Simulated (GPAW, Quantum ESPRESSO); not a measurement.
Consider MgB2 (P6/mmm).

```xyz
3
Lattice="3.0850 0.0000 0.0000 -1.5425 2.6717 0.0000 0.0000 0.0000 3.5230" Properties=species:S:1:pos:R:3 pbc="T T T"
Mg    0.0000    0.0000    0.0000
B     1.5425    0.8906    1.7615
B     0.0000    1.7811    1.7615
```

Absorber: atom 2, with 3 B at 1.78 Å (trigonal planar, site symmetry -6m2). Method: Quantum ESPRESSO XSpectra, PBE, excited-electron core hole (neutral cell), 18-atom cell with 5.3 Å between holes, 7×7×4 k points, dipole transitions, Lorentzian half width 0.3 eV up to 4 eV, rising linearly to 2.5 eV at 25 eV.

Q: What does the B K edge look like?

Main maxima up to 24 eV above the zero (height): 0.5 eV (0.40), 2.0 eV (0.53), 3.2 eV (0.58), 6.0 eV (1.45) and 10.2 eV (1.40). A K edge sees empty p states on the absorber. The total-energy difference is 192.02 eV. One term is added: -5.59 eV, since the hole is spin-paired here and a spin-polarised one costs that much less in the free atom (computed apart). The photon energy is then 186.43 eV. The functional leaves an error of a few eV in such absolute values.

The B K spectrum (energy from the energy zero of the input (xe0, at the border of filled and empty states); intensity scaled to a mean of 1 over the first 20 eV; the points at xe0, where the cut of filled states can leave a spike, are interpolated; polarised curves are means over the symmetry-equivalent atoms):

```tsv
E (eV)	isotropic	ε ⊥ c	ε ∥ c
-2.0	0.03	0.02	0.05
-1.5	0.04	0.02	0.07
-1.0	0.05	0.02	0.11
-0.5	0.09	0.03	0.21
0.0	0.23	0.05	0.60
0.5	0.39	0.06	1.07
1.0	0.35	0.06	0.94
1.5	0.44	0.07	1.17
2.0	0.53	0.10	1.39
2.5	0.47	0.12	1.19
3.0	0.54	0.16	1.31
3.5	0.54	0.27	1.07
4.0	0.57	0.39	0.92
4.5	0.76	0.63	1.03
5.0	1.11	1.05	1.21
5.5	1.39	1.43	1.31
6.0	1.45	1.55	1.24
6.5	1.37	1.41	1.30
7.0	1.30	1.33	1.26
7.5	1.24	1.26	1.21
8.0	1.30	1.32	1.26
8.5	1.32	1.36	1.26
9.0	1.33	1.40	1.19
9.5	1.36	1.47	1.15
10.0	1.40	1.51	1.17
10.5	1.39	1.50	1.17
11.0	1.35	1.47	1.11
11.5	1.32	1.45	1.06
12.0	1.32	1.47	1.02
12.5	1.32	1.50	0.96
13.0	1.29	1.50	0.88
13.5	1.23	1.45	0.78
14.0	1.16	1.38	0.72
14.5	1.12	1.32	0.70
15.0	1.10	1.29	0.71
15.5	1.09	1.27	0.72
16.0	1.05	1.22	0.71
16.5	1.00	1.15	0.69
17.0	0.93	1.06	0.68
17.5	0.86	0.96	0.67
18.0	0.79	0.85	0.68
18.5	0.74	0.75	0.71
19.0	0.69	0.67	0.74
19.5	0.67	0.62	0.78
20.0	0.67	0.59	0.82
20.5	0.66	0.57	0.84
21.0	0.65	0.56	0.84
21.5	0.64	0.55	0.82
22.0	0.62	0.54	0.78
22.5	0.60	0.53	0.74
23.0	0.57	0.52	0.68
23.5	0.55	0.51	0.63
24.0	0.52	0.49	0.58
24.5	0.50	0.49	0.54
25.0	0.49	0.48	0.50
25.5	0.48	0.48	0.48
26.0	0.47	0.47	0.46
26.5	0.47	0.48	0.44
27.0	0.47	0.48	0.44
27.5	0.47	0.49	0.44
28.0	0.48	0.50	0.44
28.5	0.49	0.52	0.44
29.0	0.50	0.52	0.45
29.5	0.50	0.53	0.45
30.0	0.50	0.52	0.46
30.5	0.50	0.51	0.47
31.0	0.49	0.50	0.47
31.5	0.48	0.48	0.48
32.0	0.47	0.46	0.48
```

The holes are only 5.3 Å apart, so the shape is probably not converged with cell size; no larger cell was run here. The structure is a published determination, not relaxed.

What the underlying runs cost (PBE, MgB2, cutoff 58 Ry), on shared hosts:

| program | run | atoms | k-mesh | core hole | hardware | wall time |
| --- | --- | --- | --- | --- | --- | --- |
| Quantum ESPRESSO's pw.x | SCF | 3 | 10×10×8 | – | 4 MPI ranks of Intel Xeon 6975P-C (Granite Rapids) | 5.2 s |
| Quantum ESPRESSO's pw.x | SCF | 18 | 6×6×4 | XCH | 4 MPI ranks of Intel Xeon 6975P-C (Granite Rapids) | 74 s |
| Quantum ESPRESSO's xspectra.x | a stored spectrum broadened anew | 18 | 7×7×4 | XCH | 1 thread of Intel Xeon 6975P-C (Granite Rapids) | 7.2 s |

Each time is that of one step. Some steps read the files of earlier runs, which need not all be listed here.

[Banner, clock and machine lines of the logs are left out without a mark of their own.]

[Logs are printed without paths, hosts, clocks, repeated set-up lines and the standing remarks that a program may print on its own settings, such as how far it seeks lower states.]

[Hosts, paths, dates, database ids (printed as entryN), source tags and the programs' standing remarks are cut or masked in the printed files.]

[Lists of maxima count a maximum above −3 eV only where it reaches 4 % of the highest in the window and stands out from its surroundings by 2 % of it (1.5 % where it reaches 55 %); shoulders and weaker maxima are passed over, and of the rest the first, up to two pre-edge ones and the few strongest are named.]

[This study's Quantum ESPRESSO runs used version 7.5.]
